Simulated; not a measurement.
# F_H (+1) in a 72-atom cell of BaH2 (Pnma)

One charge state (+1) of a substitutional impurity in BaH2 (Pnma), run in a cell of 72 host atoms with 1 H taken out and 1 F put in.

Calculated with an electronic-structure code; plane-wave PAW DFT, PBEsol; relaxation and single points of a defect supercell at fixed charge in a uniform background.

### 1. Set-up

The cell holds 72 atoms: 24 Ba, 47 H and 1 F. Its edges and angles: a = 13.286 Å, b = 12.337 Å, c = 7.708 Å, α = 90.0°, β = 90.0°, γ = 90.0°. It derives from BaH2 (space group Pnma). Nearest the centre at fractional (0.426, 0.583, 0.572): F23 at 0.00 Å, Ba16 at 2.55 Å, Ba25 at 2.57 Å, Ba13 at 2.57 Å, Ba50 at 2.59 Å, H67 at 3.00 Å, H55 at 3.00 Å, H72 at 3.06 Å. The cell carries charge +1.

As a file:

```xyz
72
Lattice="13.2857 0.0000 0.0000 0.0000 12.3370 0.0000 0.0000 0.0000 7.7080" Properties=species:S:1:pos:R:3 pbc="T T T"
Ba    5.0525    1.0281    2.9954
Ba    1.5903    3.0843    4.7126
Ba    1.7311    1.0281    0.8586
Ba    4.9117    3.0843    6.8494
H     3.5007    1.0281    5.2995
H     3.1422    3.0843    2.4085
H     0.1793    1.0281    6.2626
H     6.4636    3.0843    1.4455
H     2.3351    3.0843    7.1547
H     4.3078    1.0281    0.5534
H     5.6565    3.0843    4.4074
H     0.9863    1.0281    3.3007
Ba    5.0525    5.1404    2.9954
Ba    1.5903    7.1966    4.7126
Ba    1.7311    5.1404    0.8586
Ba    4.9117    7.1966    6.8494
H     3.5007    5.1404    5.2995
H     3.1422    7.1966    2.4085
H     0.1793    5.1404    6.2626
H     6.4636    7.1966    1.4455
H     2.3351    7.1966    7.1547
H     4.3078    5.1404    0.5534
F     5.6565    7.1966    4.4074
H     0.9863    5.1404    3.3007
Ba    5.0525    9.2528    2.9954
Ba    1.5903   11.3090    4.7126
Ba    1.7311    9.2528    0.8586
Ba    4.9117   11.3090    6.8494
H     3.5007    9.2528    5.2995
H     3.1422   11.3090    2.4085
H     0.1793    9.2528    6.2626
H     6.4636   11.3090    1.4455
H     2.3351   11.3090    7.1547
H     4.3078    9.2528    0.5534
H     5.6565   11.3090    4.4074
H     0.9863    9.2528    3.3007
Ba   11.6954    1.0281    2.9954
Ba    8.2332    3.0843    4.7126
Ba    8.3739    1.0281    0.8586
Ba   11.5546    3.0843    6.8494
H    10.1435    1.0281    5.2995
H     9.7850    3.0843    2.4085
H     6.8221    1.0281    6.2626
H    13.1064    3.0843    1.4455
H     8.9779    3.0843    7.1547
H    10.9506    1.0281    0.5534
H    12.2993    3.0843    4.4074
H     7.6292    1.0281    3.3007
Ba   11.6954    5.1404    2.9954
Ba    8.2332    7.1966    4.7126
Ba    8.3739    5.1404    0.8586
Ba   11.5546    7.1966    6.8494
H    10.1435    5.1404    5.2995
H     9.7850    7.1966    2.4085
H     6.8221    5.1404    6.2626
H    13.1064    7.1966    1.4455
H     8.9779    7.1966    7.1547
H    10.9506    5.1404    0.5534
H    12.2993    7.1966    4.4074
H     7.6292    5.1404    3.3007
Ba   11.6954    9.2528    2.9954
Ba    8.2332   11.3090    4.7126
Ba    8.3739    9.2528    0.8586
Ba   11.5546   11.3090    6.8494
H    10.1435    9.2528    5.2995
H     9.7850   11.3090    2.4085
H     6.8221    9.2528    6.2626
H    13.1064   11.3090    1.4455
H     8.9779   11.3090    7.1547
H    10.9506    9.2528    0.5534
H    12.2993   11.3090    4.4074
H     7.6292    9.2528    3.3007
```

Known beforehand: the electronic dielectric constant, (4.57, 4.49, 4.71), and the static one, (10.33, 10.22, 11.39), computed on the host (DFPT, PBEsol).

The cell's shortest repeat is 7.7 Å.

Spin is on, and the cell's moment is fixed at 1 μB.

### 2. Relaxing the atoms, PBEsol

The atoms start from small random displacements, which break the site symmetry. Forces are taken at one point at (¼, ¼, ¼). The cell holds 1 electron fewer than the neutral one, with a uniform background that keeps it neutral on the whole. The electron count is odd, so at least one spin is unpaired; this run locks the moment at 1 μB.

qp1_M1.relax/input.yaml reads:

```yaml
crystal:
  lattice:
    - [6.64284373, 0.0, 0.0]
    - [0.0, 4.11234833, 0.0]
    - [0.0, 0.0, 7.70803566]
  atoms:
    - { symbol: Ba, position: [0.76059689, 0.25, 0.38860792] }
    - { symbol: Ba, position: [0.23940311, 0.75, 0.61139208] }
    - { symbol: Ba, position: [0.26059689, 0.25, 0.11139208] }
    - { symbol: Ba, position: [0.73940311, 0.75, 0.88860792] }
    - { symbol: H, position: [0.52698411, 0.25, 0.68752838] }
    - { symbol: H, position: [0.47301589, 0.75, 0.31247162] }
    - { symbol: H, position: [0.02698411, 0.25, 0.81247162] }
    - { symbol: H, position: [0.97301589, 0.75, 0.18752838] }
    - { symbol: H, position: [0.35151821, 0.75, 0.92820993] }
    - { symbol: H, position: [0.64848179, 0.25, 0.07179007] }
    - { symbol: H, position: [0.85151821, 0.75, 0.57179007] }
    - { symbol: H, position: [0.14848179, 0.25, 0.42820993] }
  supercell: [2, 3, 1]
  defects: [{ substitution: { at: 22, symbol: F } }]
total_charge: 1
basis:
  ecutwfc: 420
  xc_grid: 2
hamiltonian:
  xc: pbesol
kpoints:
  mp_grid: { grid: [1, 1, 1], shift: [0.25, 0.25, 0.25] }
magnetization:
  spin_polarized: true
  initial_magnetization: 1
  spin_locking: { lock_magnetization: hard }
scf:
  occupations: { method: fixed }
  max_iter: 60
output:
  forces: true
  charged_corrections:
    epsilon: [4.57, 4.49, 4.71]
    static_epsilon: [10.33, 10.22, 11.39]
relax:
  f_tol: 0.02
  max_steps: 80
  random_displacement: { seed: 6423 }
checkpoint:
  write: "../qp1_M1.relax.run"
  compress: false
  write_wavefunctions: true
  write_every: 100000
```

Started as:

```
$ dft run input.yaml --threads 4 --pin off --max-ram 6594MiB --backend cpu --events-out ev --progress --plain --runs-dir out
```

Numbers of over 12 decimals in the logs are rounded to 6 here.

The program printed:

```text
[... repeated set-up lines and file paths are left out, and long positions are rounded to six places ...]
Engine: dft, x86_64-unknown-linux-gnu
Pseudopotentials: kind: paw
Pseudopotential: Ba, paw, valence charge 10, recommended cutoff 420 eV (normal), Ba.paw
Pseudopotential: H, paw, valence charge 1, recommended cutoff 420 eV (normal), H.paw
Pseudopotential: F, paw, valence charge 7, recommended cutoff 420 eV (normal), F.paw
Functional definition: PBEsol
  exchange = pbesol_x
  correlation = pbesol_c
Crystal: 72 atoms, lattice volume = 1263.394 Å³
Basis set: ecut = 420 eV, 24681 PW (Γ), exchange–correlation on 180×180×108 points (8 copies of the dense FFT grid, shifted against one another)
Bands: 219, of which v1, the nominal top of the filled ones, is band 147 counted from 1 (146 counted from 0)
Symmetry: 1 space group operations
k-points: 1
Non-local potential: Ba, projectors of the file, l = 0: 3, l = 1: 2, l = 2: 2, l = 3: 2
Non-local potential: H, projectors of the file, l = 0: 2, l = 1: 1
Non-local potential: F, projectors of the file, l = 0: 2, l = 1: 2, l = 2: 1
PAW form: soft (Blöchl's): semilocal exchange-correlation on the pseudo side does not see the compensation charge
PAW frozen core: Ba, regenerated for the run's functional, and the local potential with it (the file was generated under x = pbe(κ = 0.804, μ = 0.219515), c = pbe(β = 0.066725))
PAW frozen core: F, regenerated for the run's functional, and the local potential with it (the file was generated under x = pbe(κ = 0.804, μ = 0.219515), c = pbe(β = 0.066725))
PAW one-centre angular grid: Ba, 194 points (default); XC on 64 Gauss nodes
PAW one-centre angular grid: H, 110 points (default); XC on 64 Gauss nodes
PAW one-centre angular grid: F, 110 points (default); XC on 64 Gauss nodes
Initial density: superposition of atomic densities (chi_scale 0.1, normalization cell, long waves 15 % of neutral atoms scaled as one to the charged cell's electrons (reshape's long-wave potential 1.15 eV rms, cloud 2.72 Å wide))
Starting moments: Σ|m| = 1 μB on 72 of 72 sites
Initial wavefunctions: pseudopotential atomic-orbital guess
Functional: x = pbesol(κ = 0.804, μ = 0.123457), c = pbesol(β = 0.046)
SCF iter   1: F=—  HF=-142379.650630 eV  |F-HF|=—  |Δ(HF+E_count)|=         —  Δρ=7.40e-2 (↑7.40e-2 ↓7.40e-2)  dr2=6.04e2  dr2_m=7.27e-3  M=1.000 μB ∫|m|=1.014 μB  β_m=0.30  ethr=3.10e-3  ⟨swp⟩=9.0  Hψ=1534  notcnv=0  defer=138
preconditioner: auto → Resta (q_TF=auto, 2.139 Å⁻¹)  ε∞=2.8  [insulator: Δε(μ)=0.089 eV  Ē_g=12.204 eV  n_scr=204 (ndim 8)  ℏωp=16.4 eV  f_vac=0.000  ε∞_Penn≈2.8]
spin=Collinear: Resta preconditioning applied to the charge; magnetization (m = ρ↑ − ρ↓) channel mixes plain (no charge-response kernel on spin).
SCF iter   2: F=—  HF=-142290.965268 eV  |F-HF|=—  |Δ(HF+E_count)|=    8.87e1  Δρ=2.62e-2 (↑2.60e-2 ↓2.62e-2)  dr2=3.06e1  dr2_m=4.59e-2  M=1.000 μB ∫|m|=1.039 μB  β_m=0.29  ethr=3.10e-3  ⟨swp⟩=13.5  Hψ=3250  notcnv=0  defer=144
SCF iter   3: F=—  HF=-142285.094200 eV  |F-HF|=—  |Δ(HF+E_count)|=    5.87e0  Δρ=1.38e-2 (↑1.38e-2 ↓1.35e-2)  dr2=1.03e1  dr2_m=1.13e-2  M=1.000 μB ∫|m|=1.022 μB  β_m=0.54  ethr=3.10e-3  ⟨swp⟩=4.0  Hψ=875  notcnv=0  defer=139
SCF iter   4: F=—  HF=-142283.262377 eV  |F-HF|=—  |Δ(HF+E_count)|=    1.83e0  Δρ=6.09e-3 (↑4.65e-3 ↓6.09e-3)  dr2=2.37e0  dr2_m=3.07e-2  M=1.000 μB ∫|m|=1.076 μB  β_m=0.53  ethr=3.10e-3  ⟨swp⟩=9.5  Hψ=1331  notcnv=0  defer=141
SCF iter   5: F=—  HF=-142282.980754 eV  |F-HF|=—  |Δ(HF+E_count)|=   2.82e-1  Δρ=2.70e-3 (↑2.22e-3 ↓2.70e-3)  dr2=5.62e-1  dr2_m=6.87e-3  M=1.000 μB ∫|m|=1.053 μB  β_m=0.62  ethr=8.09e-4  ⟨swp⟩=5.0  Hψ=591  notcnv=0  defer=144
SCF iter   6: F=—  HF=-142282.967888 eV  |F-HF|=—  |Δ(HF+E_count)|=   1.29e-2  Δρ=1.76e-3 (↑1.04e-3 ↓1.76e-3)  dr2=2.62e-1  dr2_m=4.95e-3  M=1.000 μB ∫|m|=1.060 μB  β_m=0.56  ethr=1.92e-4  ⟨swp⟩=6.5  Hψ=579  notcnv=0  defer=142
SCF iter   7: F=—  HF=-142282.949018 eV  |F-HF|=—  |Δ(HF+E_count)|=   1.89e-2  Δρ=9.29e-4 (↑6.21e-4 ↓9.29e-4)  dr2=1.06e-1  dr2_m=1.51e-3  M=1.000 μB ∫|m|=1.057 μB  β_m=0.53  ethr=8.95e-5  ⟨swp⟩=5.0  Hψ=416  notcnv=0  defer=143
SCF iter   8: F=—  HF=-142282.942248 eV  |F-HF|=—  |Δ(HF+E_count)|=   6.77e-3  Δρ=4.05e-4 (↑3.46e-4 ↓4.05e-4)  dr2=1.63e-2  dr2_m=1.60e-4  M=1.000 μB ∫|m|=1.057 μB  β_m=0.66  ethr=3.61e-5  ⟨swp⟩=6.5  Hψ=496  notcnv=0  defer=143
SCF iter   9: F=—  HF=-142282.940371 eV  |F-HF|=—  |Δ(HF+E_count)|=   1.88e-3  Δρ=3.46e-4 (↑1.02e-4 ↓3.46e-4)  dr2=1.11e-2  dr2_m=2.55e-4  M=1.000 μB ∫|m|=1.058 μB  β_m=0.56  ethr=5.55e-6  ⟨swp⟩=5.5  Hψ=687  notcnv=0  defer=144
SCF iter  10: F=—  HF=-142282.939162 eV  |F-HF|=—  |Δ(HF+E_count)|=   1.21e-3  Δρ=6.78e-5 (↑6.14e-5 ↓6.78e-5)  dr2=3.03e-4  dr2_m=2.06e-6  M=1.000 μB ∫|m|=1.059 μB  β_m=0.70  ethr=3.80e-6  ⟨swp⟩=5.5  Hψ=492  notcnv=0  defer=142
SCF iter  11: F=—  HF=-142282.939717 eV  |F-HF|=—  |Δ(HF+E_count)|=   5.55e-4  Δρ=5.16e-5 (↑1.82e-5 ↓5.16e-5)  dr2=1.84e-4  dr2_m=6.67e-6  M=1.000 μB ∫|m|=1.058 μB  β_m=0.65  ethr=1.03e-7  ⟨swp⟩=2.0  Hψ=616  notcnv=0  defer=141
SCF iter  12: F=—  HF=-142282.939705 eV  |F-HF|=—  |Δ(HF+E_count)|=   1.17e-5  Δρ=1.48e-5 (↑7.38e-6 ↓1.48e-5)  dr2=1.41e-5  dr2_m=5.81e-7  M=1.000 μB ∫|m|=1.058 μB  β_m=0.66  ethr=6.29e-8  ⟨swp⟩=2.0  Hψ=357  notcnv=0  defer=141
SCF iter  13: F=-142282.939705 eV  HF=-142282.939705 eV  |F-HF|=2.39e-7  |Δ(HF+E_count)|=   2.32e-7  Δρ=3.68e-6 (↑2.82e-6 ↓3.68e-6)  dr2=6.38e-7  dr2_m=2.67e-8  M=1.000 μB ∫|m|=1.058 μB  ethr=3.41e-9  ⟨swp⟩=4.0  Hψ=1131  notcnv=0
SCF 1 converged in 13 iterations: F = -142282.939705 eV  dr2 = 6.38e-7
  greatest PAW one-centre occupation: 0.956 electrons in one spin orbital (limit 2), on the Ba atom at site 2 (counted from 0), in its partial waves of l = 0
relax step   1: F+E_penalty+E_count = -142282.93970462 eV  Δ(F+E_penalty+E_count) = +0.000e0 eV  max|allowed force component| = 5.636e-1 eV/Å  Δτ_max = 0.0000 Å  (13 SCF iters, dr2 threshold 1.00e-5 eV, accepted)
[... the SCF cycles and remarks between the steps are left out from here to the last step ...]
relax step   2: F+E_penalty+E_count = -142283.40780172 eV  Δ(F+E_penalty+E_count) = -4.681e-1 eV  max|allowed force component| = 7.171e-1 eV/Å  Δτ_max = 0.1949 Å  (15 SCF iters, dr2 threshold 1.99e-5 eV, accepted)
relax step   3: F+E_penalty+E_count = -142284.04966468 eV  Δ(F+E_penalty+E_count) = -6.419e-1 eV  max|allowed force component| = 3.691e-1 eV/Å  Δτ_max = 0.2000 Å  (9 SCF iters, dr2 threshold 3.21e-5 eV, accepted)
relax step   4: F+E_penalty+E_count = -142284.13543530 eV  Δ(F+E_penalty+E_count) = -8.577e-2 eV  max|allowed force component| = 7.851e-2 eV/Å  Δτ_max = 0.1298 Å  (7 SCF iters, dr2 threshold 3.61e-5 eV, accepted)
relax step   5: F+E_penalty+E_count = -142284.14491941 eV  Δ(F+E_penalty+E_count) = -9.484e-3 eV  max|allowed force component| = 2.470e-2 eV/Å  Δτ_max = 0.0467 Å  (9 SCF iters, accepted)
SCF iter   1: F=—  HF=-142284.152893 eV  |F-HF|=—  |Δ(HF+E_count)|=         —  Δρ=7.07e-4 (↑6.63e-4 ↓7.07e-4)  dr2=2.57e-2  dr2_m=2.23e-4  M=1.000 μB ∫|m|=1.058 μB  β_m=0.30  ethr=1.76e-4  ⟨swp⟩=5.0  Hψ=805  notcnv=0  defer=140
SCF iter   2: F=—  HF=-142284.149193 eV  |F-HF|=—  |Δ(HF+E_count)|=   3.70e-3  Δρ=4.85e-4 (↑4.67e-4 ↓4.85e-4)  dr2=1.19e-2  dr2_m=1.01e-4  M=1.000 μB ∫|m|=1.058 μB  β_m=0.62  ethr=8.77e-6  ⟨swp⟩=2.0  Hψ=460  notcnv=0  defer=140
SCF iter   3: F=—  HF=-142284.146273 eV  |F-HF|=—  |Δ(HF+E_count)|=   2.92e-3  Δρ=1.55e-4 (↑7.58e-5 ↓1.55e-4)  dr2=2.18e-3  dr2_m=4.44e-5  M=1.000 μB ∫|m|=1.058 μB  β_m=0.55  ethr=4.05e-6  ⟨swp⟩=2.0  Hψ=559  notcnv=0  defer=141
SCF iter   4: F=—  HF=-142284.146047 eV  |F-HF|=—  |Δ(HF+E_count)|=   2.26e-4  Δρ=4.41e-5 (↑3.88e-5 ↓4.41e-5)  dr2=1.49e-4  dr2_m=3.30e-6  M=1.000 μB ∫|m|=1.058 μB  β_m=0.61  ethr=7.43e-7  ⟨swp⟩=2.0  Hψ=409  notcnv=0  defer=131
SCF iter   5: F=—  HF=-142284.146045 eV  |F-HF|=—  |Δ(HF+E_count)|=   2.06e-6  Δρ=1.62e-5 (↑1.57e-5 ↓1.62e-5)  dr2=2.34e-5  dr2_m=1.78e-7  M=1.000 μB ∫|m|=1.058 μB  β_m=0.60  ethr=5.09e-8  ⟨swp⟩=2.0  Hψ=409  notcnv=0  defer=128
SCF iter   6: F=—  HF=-142284.146599 eV  |F-HF|=—  |Δ(HF+E_count)|=   5.54e-4  Δρ=5.97e-6 (↑5.53e-6 ↓5.97e-6)  dr2=1.79e-6  dr2_m=8.15e-8  M=1.000 μB ∫|m|=1.058 μB  β_m=0.67  ethr=7.98e-9  ⟨swp⟩=2.0  Hψ=555  notcnv=0  defer=128
SCF iter   7: F=—  HF=-142284.146600 eV  |F-HF|=—  |Δ(HF+E_count)|=   7.36e-7  Δρ=2.02e-6 (↑2.02e-6 ↓1.85e-6)  dr2=1.25e-7  dr2_m=5.51e-9  M=1.000 μB ∫|m|=1.058 μB  β_m=0.77  ethr=6.10e-10  ⟨swp⟩=2.0  Hψ=555  notcnv=0  defer=128
iter 8 did not close the SCF: its close was put off for a magnetic moment that had not settled (scf_convergence_deferred on its scf_iter line)
SCF iter   8: F=-142284.146600 eV  HF=-142284.146600 eV  |F-HF|=4.16e-9  |Δ(HF+E_count)|=   1.15e-7  Δρ=5.13e-7 (↑4.36e-7 ↓5.13e-7)  dr2=1.65e-8  dr2_m=5.72e-10  M=1.000 μB ∫|m|=1.058 μB  β_m=0.77  ethr=3.41e-11  ⟨swp⟩=3.0  Hψ=1032  notcnv=0
SCF iter   9: F=-142284.146600 eV  HF=-142284.146600 eV  |F-HF|=6.69e-10  |Δ(HF+E_count)|=   4.02e-9  Δρ=1.78e-7 (↑1.46e-7 ↓1.78e-7)  dr2=1.91e-9  dr2_m=5.72e-11  M=1.000 μB ∫|m|=1.058 μB  ethr=5.64e-12  ⟨swp⟩=1.0  Hψ=1001  notcnv=0
SCF 6 converged in 9 iterations: F = -142284.146600 eV  dr2 = 1.91e-9
relax step   6: F+E_penalty+E_count = -142284.14659978 eV  Δ(F+E_penalty+E_count) = -1.680e-3 eV  max|allowed force component| = 1.498e-2 eV/Å  Δτ_max = 0.0309 Å  (9 SCF iters, accepted)
NSCF: frozen V_eff on 1 k-points
the band table was solved once a step of the walk had ended and its energy, with any forces and stress, was formed, with the checks that follow a solve (2354 applications of the Hamiltonian). They found nothing against the state; [...]
SCF converged after 9 iterations
Stability checked in part: among states of this total moment the steps that led to this state did not find it unstable. No probe was made; neither looks for a lower state of another moment (fixed_total_moment; see scf.lower_state_search)
Magnetization: 1.0000 μB (147.0000 up, 146.0000 down)
Absolute magnetization: 1.0583 μB (∫|ρ↑−ρ↓|, with the PAW one-centre terms)
Spin contamination: 0.0008 ħ² per cell (⟨S²⟩ above its minimum at these occupations)
Per-site moments (μB) at R_I (Å): [(0.00171492, 1.053171), (0.00278161, 1.050067), (0.00278801, 1.052445), [... 69 left out ...]
Free energy (F): -142284.146600 eV
Harris-Foulkes:  -142284.146600 eV  (|F-HF|=6.69e-10)
Internal energy: -142284.146600 eV  (E = F + TS)
E sigma→0 (E₀):  -142284.146600 eV
Fermi energy:    5.108400 (↑ 5.108400, ↓ 5.074116) eV
--- Per-component energies (eV) ---
  E_band       = -1487.587767
  E_kinetic    = 4863.194818
  E_local      = -8273.194149  (includes V_loc(G=0)·N_el)
  E_nonlocal   = 1531.854908
  E_hartree    = 2629.978383
  E_xc         = -4495.164928
  E_vxc        = -3892.173869  (∫ρ·V_xc dr)
  E_paw        = -123583.499584  (= ΣΔE_a)
  E_vpaw       = -977.176445  (= ΣTr[D̂ρ^β])
  E_aug_tail   = -0.049276  (compensation charges beyond the density's cutoff)
  E_ewald      = -14960.943610
  E_core_change = 3.676838  (= ΣΔE_core)
  E_smearing   = -0.000000  (= −TS)
  E_closure    = 0.000000  (closes the sum)
  E_deformation_potential = 14.543792  (in the stress; not in F)
  Σ components = -142284.146600   (vs F -142284.146600, Δ=0.00e0)
--- Forces (eV/Å), atoms counted from 1 ---
  atom   1  Ba    -0.00715176    -0.00003896     0.00614591
  atom   2  Ba    -0.00907529    -0.00002662     0.00005109
  [... 10 atoms left out ...]
  atom  13  Ba    -0.00315647     0.00225772     0.01097632
  [... 2 atoms left out ...]
  atom  16  Ba    -0.01284676     0.00271017    -0.00829334
  [... 3 atoms left out ...]
  atom  20  H      0.00039595    -0.00245811    -0.00130872
  [... 2 atoms left out ...]
  atom  23  F     -0.00059106     0.00101843     0.00272358
  [... 1 atom left out ...]
  atom  25  Ba    -0.00330298    -0.00059937     0.01494245
  [... 24 atoms left out ...]
  atom  50  Ba    -0.00228503     0.00323215    -0.01498278
  [... 4 atoms left out ...]
  atom  55  H      0.00023688     0.00513833    -0.00326225
  [... 4 atoms left out ...]
  atom  60  H      0.00061172    -0.00218155    -0.00191450
  [... 6 atoms left out ...]
  atom  67  H      0.00133865    -0.00454662    -0.00221025
  [... 4 atoms left out ...]
  atom  72  H     -0.00153760     0.00208303    -0.00283192
  max |Σ_I F_I| component: 1.15e-5 eV/Å
--- Charged-cell corrections in eV (Makov–Payne, q = +1.000 e, ε = [10.330, 10.220, 11.390]) ---
  F (periodic)     = -142284.146600  (uncorrected; the corrections below are reported, never added to it)
  E_corr1          = +0.157448  (monopole, q²α_M/2ε̄L, of the cell on which ε is isotropic)
  F Makov-Payne    = -142283.989152  (F + E_corr1; no measured alignment; for a localised charge, not one spread in a band: unchecked)
  no potential alignment in this run, which stands beside a crystal: run the host's input off dft write-host-input, and read the two finished runs by dft place-levels (neither reads a slab, a wire or a sheet, whose cell leaves a vacuum)
--- Band table (eV) ---
  k-point 0 ↑: bands = ["-20.7544", "-20.6843", "-20.6700", "-20.6560", [... 211 left out ...] "11.6171", "11.6872", "11.7154", "11.7643"]
  k-point 0 ↓: bands = ["-20.7527", "-20.6819", "-20.6679", "-20.6539", [... 211 left out ...] "11.6279", "11.6958", "11.7252", "11.7721"]
--- Relaxed structure (6 steps of the walk, 6 accepted, 0 SCFs on fresh bases) ---
  F+E_penalty+E_count = -142284.14659978 eV   max|allowed force component| = 1.498e-2 eV/Å
  atoms:
    - { symbol: Ba, position: [0.382229, 0.083356, 0.388083] }
    - { symbol: Ba, position: [0.121441, 0.249925, 0.600315] }
    [... 10 atoms left out ...]
    - { symbol: Ba, position: [0.381750, 0.417149, 0.385880] }
    [... 2 atoms left out ...]
    - { symbol: Ba, position: [0.369691, 0.582810, 0.888521] }
    [... 3 atoms left out ...]
    - { symbol: H, position: [0.488588, 0.583416, 0.179945] }
    [... 2 atoms left out ...]
    - { symbol: F, position: [0.426761, 0.583238, 0.570341] }
    [... 1 atom left out ...]
    - { symbol: Ba, position: [0.382067, 0.749535, 0.386066] }
    [... 24 atoms left out ...]
    - { symbol: Ba, position: [0.621227, 0.582647, 0.614153] }
    [... 4 atoms left out ...]
    - { symbol: H, position: [0.515108, 0.413795, 0.818758] }
    [... 4 atoms left out ...]
    - { symbol: H, position: [0.576802, 0.416556, 0.427751] }
    [... 6 atoms left out ...]
    - { symbol: H, position: [0.515023, 0.752263, 0.818823] }
    [... 4 atoms left out ...]
    - { symbol: H, position: [0.577303, 0.748916, 0.427803] }
```

The job ended after 2.3 min (4 threads of AMD EPYC 7R43, shared host; peak memory 3 GiB).

Relaxation path:

| step | energy less that of the first step (eV) | largest force component (eV/Å) |
| --- | --- | --- |
| 1 | 0.0000 | 0.5636 |
| 2 | -0.4681 | 0.7171 |
| 3 | -1.1100 | 0.3691 |
| 4 | -1.1957 | 0.0785 |
| 5 | -1.2052 | 0.0247 |
| 6 | -1.2069 | 0.0150 |

The atoms that moved most (Å, from the sites as typed, ahead of the random displacement, the mean shift of all atoms taken out):

| atom | dx | dy | dz | length |
| --- | --- | --- | --- | --- |
| H19 | -0.039 | 0.000 | -0.110 | 0.117 |
| H31 | -0.039 | 0.000 | -0.107 | 0.114 |
| H56 | 0.045 | 0.003 | 0.098 | 0.108 |
| H7 | -0.035 | -0.001 | -0.101 | 0.107 |
| H44 | 0.044 | -0.001 | 0.087 | 0.097 |
| H68 | 0.043 | 0.003 | 0.087 | 0.097 |
| H6 | 0.015 | 0.000 | -0.092 | 0.093 |
| H21 | -0.066 | 0.000 | -0.066 | 0.093 |

The largest force component ends at 0.0150 eV/Å, within the tolerance of 0.02 eV/Å. The energy fell by 1.21 eV, counted from the randomly displaced start.

Neighbours of F23 at the end:

| atom | distance (Å) |
| --- | --- |
| Ba13 | 2.565 |
| Ba25 | 2.565 |
| Ba16 | 2.567 |
| Ba50 | 2.606 |
| H72 | 3.064 |
| H67 | 3.065 |
| H60 | 3.068 |
| H55 | 3.068 |
| H20 | 3.119 |

(Continued in part 2 of 2.)

[Logs are printed without paths, hosts, clocks, repeated set-up lines and the standing remarks that a program may print on its own settings, such as how far it seeks lower states.]

[Hosts, paths, dates, database ids (printed as entryN), source tags and the programs' standing remarks are cut or masked in the printed files.]

[A defect's name tells the site on which it was built; relaxed atoms can leave that site.]

[For some hosts the program warned that the k-mesh of the response run may be too coarse for force constants and the static dielectric constant; such warnings are not shown here.]
